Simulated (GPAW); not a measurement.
# LiGeN: convergence and level of theory in optics

How far do the settings move the optical read-outs of LiGeN?

Program: GPAW 26.7.0. Level of theory: DFT, LDA, plane-wave PAW (GPAW data sets), scalar-relativistic, RPA, optical limit. Results are calculated unless marked as measured.

## 1. The starting structure

Symmetry: P6_3mc, No. 186, hexagonal system. Conventional cell: a = 3.012 Å, b = 3.012 Å, c = 9.419 Å, α = 90.00°, β = 90.00°, γ = 120.00°. Ge has 3 N at 2.00 Å nearest. N has 3 Ge at 2.00 Å and 3 Li at 2.18 Å nearest. Nearest to Li lie 3 N at 2.18 Å. Farther neighbours and most contacts between anions are not listed.

Coordinates:

```cif
data_structure
_symmetry_space_group_name_H-M 'P 1'
_symmetry_Int_Tables_number 1
_cell_length_a 3.0124
_cell_length_b 3.0124
_cell_length_c 9.4195
_cell_angle_alpha 90.000
_cell_angle_beta 90.000
_cell_angle_gamma 120.000
_cell_volume 74.03
loop_
_atom_site_label
_atom_site_type_symbol
_atom_site_fract_x
_atom_site_fract_y
_atom_site_fract_z
_atom_site_occupancy
Ge1 Ge 0.00000 0.00000 0.99802 1
Ge2 Ge 0.00000 0.00000 0.49802 1
N3 N 0.66667 0.33333 0.10322 1
N4 N 0.33333 0.66667 0.60322 1
Li5 Li 0.33333 0.66667 0.24339 1
Li6 Li 0.66667 0.33333 0.74339 1
```

## 2. Ground state

The self-consistent density comes first; it also tells whether there is a gap, which decides the occupations and the need for a Drude term.

This step: DFT, LDA, plane-wave PAW (GPAW data sets), scalar-relativistic, ground state (GPAW 26.7.0).

File gs.py:

```python
from ase import Atoms
from ase.dft.bandgap import bandgap
from gpaw import GPAW, PW, FermiDirac

atoms = Atoms(['Ge', 'Ge', 'N', 'N', 'Li', 'Li'],
              cell=[[3.012408535488, -0.000000000029, 0.000000000000],
                    [-1.506204267719, 2.608822318324, 0.000000000000],
                    [0.000000000000, 0.000000000000, 9.419459000000]],
              scaled_positions=[[0.000000000000, 0.000000000000, 0.998023000000],
                                [0.000000000000, 0.000000000000, 0.498023000000],
                                [0.666666666667, 0.333333333333, 0.103223000000],
                                [0.333333333333, 0.666666666667, 0.603223000000],
                                [0.333333333333, 0.666666666667, 0.243392000000],
                                [0.666666666667, 0.333333333333, 0.743392000000]],
              pbc=[True, True, True])
atoms.calc = GPAW(mode=PW(450), xc='LDA', kpts={'size': (9, 9, 3), 'gamma': True},
                  occupations=FermiDirac(0.05), maxiter=150, txt='gs.txt')
print('energy (eV)', atoms.get_potential_energy())
print('Fermi level (eV)', atoms.calc.get_fermi_level())
print('valence electrons', atoms.calc.get_number_of_electrons())
print('gap (eV)', bandgap(atoms.calc, output=None)[0])
print('direct gap (eV)', bandgap(atoms.calc, direct=True, output=None)[0])
atoms.calc.write('gs.gpw')
```

Run with:

```sh
$ OMP_NUM_THREADS=1 python gs.py
```

Numbers of over 12 decimals in the logs are rounded to 6 here.

What it wrote:

```text
__  _  _
 | _ |_)|_||  |
 |__||  | ||/\| - 26.7.0

Versions:
  Python: 3.12.14
  ASE:    3.29.0
  Numpy:  2.5.5
  Scipy:  1.18.1
  Libxc:  7.0.0

Input parameters:
  mode=PW(ecut=450.000000),
  kpts=MonkhorstPack(size=(9, 9, 3), gamma=True),
  maxiter=150,
  occupations=Occupations(name='fermi-dirac', width=0.05, fixmagmom=False),
  xc=XC(name='LDA')

Diagonalizing LCAO Hamiltonian
Converting LCAO to pw mode

       Ge
[...]
|         14 |        13.253 |     0.000 |
|         15 |        13.253 |     0.000 |

Gap: 1.528 eV
Transition (v -> c):
  (s=0, k=8, n=9, [0.22, 0.00, 0.00]) -> (s=0, k=24, n=10, [0.44, 0.00, 0.00])
Direct/indirect transitions are different
Direct gap: 2.354 eV
Transition at: (s=0, k=24, n=9, [0.44, 0.00, 0.00])

--- standard output ---
energy (eV) -32.968993
Fermi level (eV) 6.020104
valence electrons 20.0
gap (eV) 1.527970
direct gap (eV) 2.353505
[key lines of the parts left out:]
Converged in 9 steps
Free energy:     -32.968993
dipole moment: (-9.867163, -17.090428, 29.239187)  # |e|*Ang
```

Run time: 10 s. Hardware: 1 thread of Arm Neoverse V2, shared host; peak memory 0.16 GiB.

Numbers from this step:

- energy: -32.97 eV
- Fermi energy: 6.020 eV
- gap on the k-mesh: 1.528 eV
- direct gap on the mesh: 2.354 eV
- electrons: 20

There is a gap, 1.53 eV on this mesh (points off the mesh can give less), so no carriers' term is needed.

## 3. Bands for the response

At the fixed density, many empty bands are solved on the mesh of the response, since the spectrum sums over them.

This step: DFT, LDA, plane-wave PAW (GPAW data sets), scalar-relativistic, bands at fixed density (GPAW 26.7.0).

File nscf.py:

```python
from ase.dft.bandgap import bandgap
from gpaw import GPAW, FermiDirac

calc = GPAW('gs.gpw').fixed_density(kpts={'size': (10, 10, 4), 'gamma': True}, nbands=42, convergence={'bands': 36},
                                    occupations=FermiDirac(0.001), txt='nscf.txt')
print('gap (eV)', bandgap(calc, output=None)[0])
print('direct gap (eV)', bandgap(calc, direct=True, output=None)[0])
print('top band over the Fermi level (eV)', min(calc.get_eigenvalues(kpt=k)[35] for k in range(len(calc.get_ibz_k_points()))) - calc.get_fermi_level())
calc.write('full.gpw', mode='all')
```

Run with:

```sh
$ OMP_NUM_THREADS=1 python nscf.py
```

What it wrote:

```text
Diagonalizing LCAO Hamiltonian
Converting LCAO to pw mode
convergence criteria:
- Maximum integral of absolute [eigenst]ate change: 4e-08 eV^2 / valence electron
maximum number of iterations: 150

SCF iterations
|iter     |      energy | eigst |  dens |
|iter:   1||             | +3.06 |       |
|iter:   2||             | +1.72 |       |
|iter:   3||             | +0.74 |       |
[...]
|iter:  10||             | -5.97 |       |
|iter:  11||             | -6.89 |       |
|iter:  12||             | -7.40c|       |
SCF steps: 12
  __  _  _
 | _ |_)|_||  |
 |__||  | ||/\| - 26.7.0

Versions:
  Python: 3.12.14
  ASE:    3.29.0
  Numpy:  2.5.5
  Scipy:  1.18.1
  Libxc:  7.0.0

Input parameters:
  mode=PW(ecut=450.000000),
  convergence={'bands': 36},
  gpts=array([15, 15, 48]),
  kpts=MonkhorstPack(size=(10, 10, 4), gamma=True),
  maxiter=150,
  nbands=42,
  occupations=Occupations(name='fermi-dirac', width=0.001, fixmagmom=False),
  parallel={},
  xc=XC(name='LDA')

--- standard output ---
gap (eV) 1.360396
direct gap (eV) 2.404405
top band over the Fermi level (eV) 18.382139
```

The job ended after 52 s (1 thread; peak memory 0.22 GiB).

This step gave:

- gap on the k-mesh: 1.360 eV
- direct gap on the mesh: 2.404 eV

## 4. Dielectric function, RPA

Transitions between filled and empty bands, summed over the zone, give the optical response, so mesh, band count and broadening shape it.

The induced potential is part of this response.

This step: DFT, LDA, plane-wave PAW (GPAW data sets), scalar-relativistic, RPA, optical limit (GPAW 26.7.0).

File df.py:

```python
from gpaw.response.df import DielectricFunction

df = DielectricFunction('full.gpw', frequencies={'type': 'nonlinear', 'domega0': 0.03, 'omega2': 8},
                        ecut=30,
                        eta=0.2,
                        nbands=36,
                        txt='df.txt')
for direction in ['x', 'z']:
    df.get_dielectric_function(xc='RPA', direction=direction, filename=f'df_{direction}.csv')
```

Run with:

```sh
$ OMP_NUM_THREADS=1 python df.py
```

What it wrote:

```text
Using integrator: PointIntegrator
NonLinearFrequencyDescriptor(from 0.000 to 41.107 eV, 439 points)
Nonperiodic BCs:  [False False False]
Using integrator: PointIntegrator
NonLinearFrequencyDescriptor(from 0.000 to 41.107 eV, 439 points)
Nonperiodic BCs:  [False False False]

Calculating chi0 body with:
    Ground state adapter containing:
    Number of spins: 1
    Number of kpoints: 400
    Number of irreducible kpoints: 50
    Number of completely occupied states: 10
    Number of partially occupied states: 10

    Linear response parametrization:
    q_c: [0.0, 0.0, 0.0]
[...]
Calculating chi0 optical extensions with:
    Ground state adapter containing:
    Number of spins: 1
    Number of kpoints: 400
    Number of irreducible kpoints: 50
    Number of completely occupied states: 10
    Number of partially occupied states: 10

    Linear response parametrization:
    Number of frequency points: 439
    Planewave cutoff: 30.0
    Number of bands: 36
    Number of planewaves: 39
    Broadening (eta): 0.2
Integrating chi0 head and wings.

Symmetries of q_c:
    Direct symmetries (Uq -> q): 6
    Indirect symmetries (TUq -> q): 6
In total 12 allowed symmetries.

50 groups of equivalent kpoints. 87.5% reduction.

Integral kind: spectral function wings
```

The job ended after 6.6 s (1 thread; peak memory 0.24 GiB).

This step gave:

* electronic dielectric constant ε∞, mean over x, y and z (by symmetry where fewer were run): 7.698

Sum at mesh points, not converged in k; values under the direct gap are tails of Lorentzian lines. Im ε against photon energy; read off at these points:

```csv
photon energy (eV),E ∥ x,E ∥ z
0.00,0,0
0.50,0.0946,0.0534
1.00,0.220,0.123
1.50,0.445,0.242
2.00,1.09,0.560
2.50,5.07,2.23
3.00,8.39,5.44
3.22,10.2,6.95
3.50,11.4,6.46
4.00,7.22,4.84
4.50,7.08,3.45
5.00,7.20,3.53
5.50,9.51,4.59
5.66,9.69,4.97
6.00,8.94,5.70
6.50,6.58,3.71
7.00,5.20,3.81
7.50,5.10,3.93
8.00,5.36,4.71
8.50,4.52,4.65
9.00,4.09,4.24
9.50,4.68,2.85
10.00,3.24,2.28
10.50,2.32,2.01
11.00,2.20,2.27
11.50,1.60,2.28
12.00,1.34,1.80
12.50,1.42,1.13
13.00,1.18,1.02
13.50,0.971,0.689
14.00,1.02,0.691
14.50,0.964,0.663
15.00,0.933,0.760
15.50,0.752,0.858
16.00,0.685,0.870
16.50,0.614,0.727
17.00,0.663,0.721
17.50,0.565,0.670
18.00,0.459,0.621
```

The most distinct maxima of the Im ε (E ∥ x) lie at 3.47 and 5.66 eV, the highest at 3.47 eV. 

## 5. Local-field cutoff, 15 eV

Local fields come from the short-wavelength part of the response; the cutoff sets how many plane waves describe it.

File df.py:

```python
from gpaw.response.df import DielectricFunction

df = DielectricFunction('full.gpw', frequencies={'type': 'nonlinear', 'domega0': 0.03, 'omega2': 8},
                        ecut=15,
                        eta=0.2,
                        nbands=36,
                        txt='df.txt')
for direction in ['z']:
    df.get_dielectric_function(xc='RPA', direction=direction, filename=f'df_{direction}.csv')
```

Run with:

```sh
$ OMP_NUM_THREADS=1 python df.py
```

What it wrote:

```text
Using integrator: PointIntegrator
NonLinearFrequencyDescriptor(from 0.000 to 41.107 eV, 439 points)
Nonperiodic BCs:  [False False False]
Using integrator: PointIntegrator
NonLinearFrequencyDescriptor(from 0.000 to 41.107 eV, 439 points)
Nonperiodic BCs:  [False False False]

Calculating chi0 body with:
    Ground state adapter containing:
    Number of spins: 1
    Number of kpoints: 400
    Number of irreducible kpoints: 50
    Number of completely occupied states: 10
    Number of partially occupied states: 10

    Linear response parametrization:
    q_c: [0.0, 0.0, 0.0]
[...]
Calculating chi0 optical extensions with:
    Ground state adapter containing:
    Number of spins: 1
    Number of kpoints: 400
    Number of irreducible kpoints: 50
    Number of completely occupied states: 10
    Number of partially occupied states: 10

    Linear response parametrization:
    Number of frequency points: 439
    Planewave cutoff: 15.0
    Number of bands: 36
    Number of planewaves: 5
    Broadening (eta): 0.2
Integrating chi0 head and wings.

Symmetries of q_c:
    Direct symmetries (Uq -> q): 6
    Indirect symmetries (TUq -> q): 6
In total 12 allowed symmetries.

50 groups of equivalent kpoints. 87.5% reduction.

Integral kind: spectral function wings
```

Run time: 6.5 s. Hardware: 1 thread; peak memory 0.21 GiB.

Read-outs, printed or worked out from the files:

```
electronic dielectric constant ε∞ along z : 6.065
```

The local-field cutoff is low, so local fields may not be converged.

The runs together. Table of Im ε by photon energy; read off at these points:

```csv
photon energy (eV),base run,"local-field cutoff, 15 eV"
0.00,0,0
0.50,0.0534,0.0548
1.00,0.123,0.126
1.50,0.242,0.248
2.00,0.560,0.576
2.50,2.23,2.30
3.00,5.44,5.53
3.22,6.95,7.03
3.50,6.46,6.60
4.00,4.84,4.95
4.50,3.45,3.55
5.00,3.53,3.75
5.50,4.59,4.95
6.00,5.70,6.14
6.50,3.71,3.85
7.00,3.81,4.02
7.50,3.93,4.12
8.00,4.71,5.07
8.09,4.75,5.09
8.50,4.65,4.87
9.00,4.24,4.13
9.50,2.85,2.61
10.00,2.28,2.15
10.50,2.01,1.91
11.00,2.27,2.00
11.50,2.28,2.13
12.00,1.80,1.77
12.50,1.13,1.15
13.00,1.02,1.02
13.50,0.689,0.667
14.00,0.691,0.703
14.50,0.663,0.700
15.00,0.760,0.795
15.50,0.858,0.884
16.00,0.870,0.875
16.50,0.727,0.701
17.00,0.721,0.698
17.50,0.670,0.662
18.00,0.621,0.608
```

ε∞ along z goes from 5.94 to 6.07, at about the same cost with the bands' step included (this step alone took 6.5 s, against 6.6 s). The two runs hold different numbers of directions, so their times don't compare closely.

## 6. Long-range kernel, α = 0.2 with scissors of 1 eV

The long-range kernel −α/q² adds an attraction of electron and hole with one typed parameter; it suits continuum excitons, not bound series.

This step: DFT, LDA, plane-wave PAW (GPAW data sets), scalar-relativistic, linear-response TDDFT with the long-range kernel, α = 0.2, optical limit (GPAW 26.7.0).

File df.py:

```python
from gpaw.response.df import DielectricFunction

df = DielectricFunction('full.gpw', frequencies={'type': 'nonlinear', 'domega0': 0.03, 'omega2': 8},
                        ecut=30,
                        eta=0.2,
                        nbands=36,
                        eshift=1,
                        txt='df.txt')
for direction in ['x']:
    df.get_dielectric_function(xc='LR0.2', direction=direction, filename=f'df_{direction}.csv')
```

Run with:

```sh
$ OMP_NUM_THREADS=1 python df.py
```

What it wrote:

```text
Using integrator: PointIntegrator
NonLinearFrequencyDescriptor(from 0.000 to 41.107 eV, 439 points)
Nonperiodic BCs:  [False False False]
Using integrator: PointIntegrator
NonLinearFrequencyDescriptor(from 0.000 to 41.107 eV, 439 points)
Nonperiodic BCs:  [False False False]

Calculating chi0 body with:
    Ground state adapter containing:
    Number of spins: 1
    Number of kpoints: 400
    Number of irreducible kpoints: 50
    Number of completely occupied states: 10
    Number of partially occupied states: 10

    Linear response parametrization:
    q_c: [0.0, 0.0, 0.0]
[...]
Calculating chi0 optical extensions with:
    Ground state adapter containing:
    Number of spins: 1
    Number of kpoints: 400
    Number of irreducible kpoints: 50
    Number of completely occupied states: 10
    Number of partially occupied states: 10

    Linear response parametrization:
    Number of frequency points: 439
    Planewave cutoff: 30.0
    Number of bands: 36
    Number of planewaves: 39
    Broadening (eta): 0.2
Integrating chi0 head and wings.

Symmetries of q_c:
    Direct symmetries (Uq -> q): 6
    Indirect symmetries (TUq -> q): 6
In total 12 allowed symmetries.

50 groups of equivalent kpoints. 87.5% reduction.

Integral kind: spectral function wings
```

The job ended after 6.7 s (1 thread; peak memory 0.24 GiB).

Read-outs, printed or worked out from the files:

```
electronic dielectric constant ε∞ along x : 7.944
```

The runs together. Im ε against photon energy; read off at these points:

```csv
photon energy (eV),base run,"long-range kernel, α = 0.2 with scissors of 1 eV"
0.00,0,0
0.50,0.0946,0.0547
1.00,0.220,0.119
1.50,0.445,0.207
2.00,1.09,0.350
2.50,5.07,0.646
3.00,8.39,1.60
3.50,11.4,7.81
4.00,7.22,11.5
4.33,6.82,13.5
4.50,7.08,12.9
5.00,7.20,7.83
5.50,9.51,7.78
5.66,9.69,7.40
6.00,8.94,8.03
6.50,6.58,10.0
7.00,5.20,8.54
7.50,5.10,6.18
8.00,5.36,4.96
8.50,4.52,4.93
9.00,4.09,5.08
9.50,4.68,4.22
10.00,3.24,3.85
10.50,2.32,4.34
11.00,2.20,2.94
11.50,1.60,2.13
12.00,1.34,2.04
12.50,1.42,1.48
13.00,1.18,1.26
13.50,0.971,1.35
14.00,1.02,1.12
14.50,0.964,0.927
15.00,0.933,0.982
15.50,0.752,0.932
16.00,0.685,0.892
16.50,0.614,0.727
17.00,0.663,0.661
17.50,0.565,0.593
18.00,0.459,0.644
```

ε∞ along x goes from 8.58 to 7.94, at about the same cost with the bands' step included (this step alone took 6.7 s, against 6.6 s). Kernel and scissors change together here, so their effects are mixed. The two runs hold different numbers of directions, so their times don't compare closely.

## 7. ALDA kernel

ALDA on top of RPA lets exchange and correlation respond too.

This step: DFT, LDA, plane-wave PAW (GPAW data sets), scalar-relativistic, linear-response TDDFT with the ALDA kernel, optical limit (GPAW 26.7.0).

File df.py:

```python
from gpaw.response.df import DielectricFunction

df = DielectricFunction('full.gpw', frequencies={'type': 'nonlinear', 'domega0': 0.03, 'omega2': 8},
                        ecut=30,
                        eta=0.2,
                        nbands=36,
                        txt='df.txt')
for direction in ['x']:
    df.get_dielectric_function(xc='ALDA', direction=direction, filename=f'df_{direction}.csv')
```

Run with:

```sh
$ OMP_NUM_THREADS=1 python df.py
```

What it wrote:

```text
Using integrator: PointIntegrator
NonLinearFrequencyDescriptor(from 0.000 to 41.107 eV, 439 points)
Nonperiodic BCs:  [False False False]
Using integrator: PointIntegrator
NonLinearFrequencyDescriptor(from 0.000 to 41.107 eV, 439 points)
Nonperiodic BCs:  [False False False]

Calculating chi0 body with:
    Ground state adapter containing:
    Number of spins: 1
    Number of kpoints: 400
    Number of irreducible kpoints: 50
    Number of completely occupied states: 10
    Number of partially occupied states: 10

    Linear response parametrization:
    q_c: [0.0, 0.0, 0.0]
[...]
Calculating chi0 optical extensions with:
    Ground state adapter containing:
    Number of spins: 1
    Number of kpoints: 400
    Number of irreducible kpoints: 50
    Number of completely occupied states: 10
    Number of partially occupied states: 10

    Linear response parametrization:
    Number of frequency points: 439
    Planewave cutoff: 30.0
    Number of bands: 36
    Number of planewaves: 39
    Broadening (eta): 0.2
Integrating chi0 head and wings.

Symmetries of q_c:
    Direct symmetries (Uq -> q): 6
    Indirect symmetries (TUq -> q): 6
In total 12 allowed symmetries.

50 groups of equivalent kpoints. 87.5% reduction.

Integral kind: spectral function wings
```

Elapsed: 7.9 s, on 1 thread; peak memory 0.4 GiB.

Numbers from this step:

| Property | Result |
| --- | --- |
| electronic dielectric constant ε∞ along x | 8.904 |

The runs together. Im ε against photon energy; read off at these points:

```csv
photon energy (eV),base run,ALDA kernel
0.00,0,0
0.50,0.0946,0.102
1.00,0.220,0.237
1.50,0.445,0.482
2.00,1.09,1.20
2.50,5.07,5.65
3.00,8.39,9.29
3.43,11.3,12.0
3.50,11.4,11.8
4.00,7.22,7.15
4.50,7.08,7.13
5.00,7.20,7.38
5.50,9.51,9.89
5.66,9.69,10.1
6.00,8.94,9.29
6.50,6.58,6.81
7.00,5.20,5.47
7.50,5.10,5.31
8.00,5.36,5.62
8.50,4.52,4.65
9.00,4.09,4.17
9.50,4.68,4.69
10.00,3.24,3.17
10.50,2.32,2.27
11.00,2.20,2.12
11.50,1.60,1.57
12.00,1.34,1.35
12.50,1.42,1.39
13.00,1.18,1.15
13.50,0.971,0.955
14.00,1.02,1.03
14.50,0.964,0.942
15.00,0.933,0.850
15.50,0.752,0.719
16.00,0.685,0.638
16.50,0.614,0.581
17.00,0.663,0.629
17.50,0.565,0.529
18.00,0.459,0.425
```

ε∞ along x goes from 8.58 to 8.90, at about the same cost with the bands' step included (this step alone took 7.9 s, against 6.6 s). The two runs hold different numbers of directions, so their times don't compare closely.

## 8. Runs side by side

Missteps, static runs and runs along another axis are left out of this table.

Times include the step that made the bands; memory is that of the last step alone.

Times are for 1 thread of Arm Neoverse V2, shared host. The runs compared:

```csv
no.,run,electronic dielectric constant ε∞ along x,time,memory (GiB)
1,"dielectric function, RPA",8.575,58 s,0.24
2,"long-range kernel, α = 0.2 with scissors of 1 eV",7.944,58 s,0.24
3,ALDA kernel,8.904,59 s,0.4
```

## 9. What came out

- electronic dielectric constant ε∞, mean over x, y and z (by symmetry where fewer were run) (RPA): 7.70

**Reading.** ε∞ moves most in “long-range kernel, α = 0.2 with scissors of 1 eV, E ∥ x” (-7 %), “ALDA kernel, E ∥ x” (+4 %) and “local-field cutoff, 15 eV, E ∥ z” (+2 %). On the mesh the gap is 1.36 eV and the least direct gap 2.40 eV, so on this mesh the band edges lie at different points. Across the runs of step 8 the electronic dielectric constant ε∞ along x runs from 7.94 (long-range kernel, α = 0.2 with scissors of 1 eV) to 8.90 (ALDA kernel). In the base spectrum excitons and phonon-assisted transitions are missing; LDA gaps are as a rule too small, which pulls the onset down and ε∞ up. Long-range and bootstrap kernels model the attraction of electron and hole only roughly. The curves end at 18 eV, about where the summed bands run out. The mesh misses the corner K of the hexagonal zone, so gaps read from it can be too wide where band edges lie there. In the base run the sum runs over mesh points 0.24 Å⁻¹ apart with no interpolation, so peaks are partly noise of the mesh and static values carry its error. Besides steps told in other documents, this task had 1 run with a known fault of program or setting; those not told in a step above aren't shown.

[Machine, clock and banner lines and Python warnings are left out of the logs.]

[Logs are printed without paths, hosts, clocks, repeated set-up lines and the standing remarks that a program may print on its own settings, such as how far it seeks lower states.]

[Hosts, paths, dates, database ids (printed as entryN), source tags and the programs' standing remarks are cut or masked in the printed files.]
